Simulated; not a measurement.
# SiNi (Pnma): mode 13 B1u against volume, fitted and tested on a withheld row

System: SiNi (Pnma), 4 Si and 4 Ni in the cell. From the study “Phonons of SiNi (Pnma) against volume”.

Method: DFT PBEsol, scalar-relativistic, plane waves, PAW; PAW set soft_1. Settings shared by all rows: cutoff 420 eV. These are harmonic frequencies at zero temperature: anharmonic shifts, linewidths and thermal expansion are left out. The runs are without spin polarisation, although Ni often carries a moment. The PAW files were made for PBE; the program adapts parts of them to the functional of the run, but their partial waves stay those of PBE, an approximation that was not tested in this session. Only the zone centre was solved, so an instability at another wavevector cannot show here.

Each mode is tracked from rest by its pattern, and modes that stay within 0.3 cm⁻¹ of each other stand once; the 10 lowest of 21 levels; shape and atoms are relaxed in each cell where symmetry leaves them free; all runs use 8×12×6 k points and Methfessel-Paxton smearing of 0.2 eV.

The table, with one value held back:

| volume (Å³/atom) | mode 13 B1u (cm⁻¹) |
| --- | --- |
| 10.622 | ? |
| 10.858 | 327.02 |
| 11.094 | 317.14 |
| 11.33 | 306.89 |
| 11.566 | 296.59 |
| 11.684 | 291.49 |
| 11.802 | 286.39 |
| 12.038 | 276.35 |
| 12.274 | 266.54 |
| 12.51 | 256.97 |

**Question.** Choose a law, fit it, and give the withheld mode 13 B1u (volume = 10.622 Å³/atom).

**Law.** A mode obeys ln ω = const − γ ln V where its Grüneisen parameter γ is constant; over this range γ drifts, so a cubic in u = ln(V/11.684) is fitted. In symbols, ln ω = c0 + c1 u + c2 u² + c3 u³, with mode 13 B1u in cm⁻¹.

**Fit.** Least squares on 9 rows gives c0 = 5.6751, c1 = -1.7363, c2 = -1.9241 and c3 = 4.9546.

| volume (Å³/atom) | ln ω | computed | fit | computed − fit |
| --- | --- | --- | --- | --- |
| 10.858 | 5.7900 | 327.02 | 327.048 | -0.028 |
| 11.094 | 5.7593 | 317.14 | 317.099 | 0.041 |
| 11.33 | 5.7265 | 306.89 | 306.910 | -0.020 |
| 11.566 | 5.6924 | 296.59 | 296.641 | -0.051 |
| 11.684 | 5.6750 | 291.49 | 291.517 | -0.027 |
| 11.802 | 5.6574 | 286.39 | 286.421 | -0.031 |
| 12.038 | 5.6217 | 276.35 | 276.357 | -0.007 |
| 12.274 | 5.5855 | 266.54 | 266.530 | 0.010 |
| 12.51 | 5.5490 | 256.97 | 257.006 | -0.036 |

At u = 0 the slope gives γ = −c1 = 1.74, and γ changes by −2 c2 = 3.85 per unit of ln V.

**Prediction.** At volume = 10.622 Å³/atom, the fit gives ln ω = 5.8188, so the law predicts 336.567 cm⁻¹. The computed value is 335.08 cm⁻¹, 1.487 below the prediction (0.4 % of it). The row lies beyond the fitted rows, so this is an extrapolation.

So the prediction fails: the law follows the fitted rows but not this one.

Measured cost of this study's runs, whether or not they are used above (PBEsol, SiNi, 8 atoms, cutoff 420 eV), all on 4 threads of Arm Neoverse V1, shared host:

| run | k-mesh | runs | wall time |
| --- | --- | --- | --- |
| cell relaxation | 8×10×6 | 1 | 71 s |
| cell relaxation | 8×12×6 | 10 | 57 s to 1.9 min each |
| DFPT phonons | 8×12×6 | 10 | 3.4 to 4 min each |

[Hosts, paths, dates, database ids (printed as entryN), source tags and the programs' standing remarks are cut or masked in the printed files.]
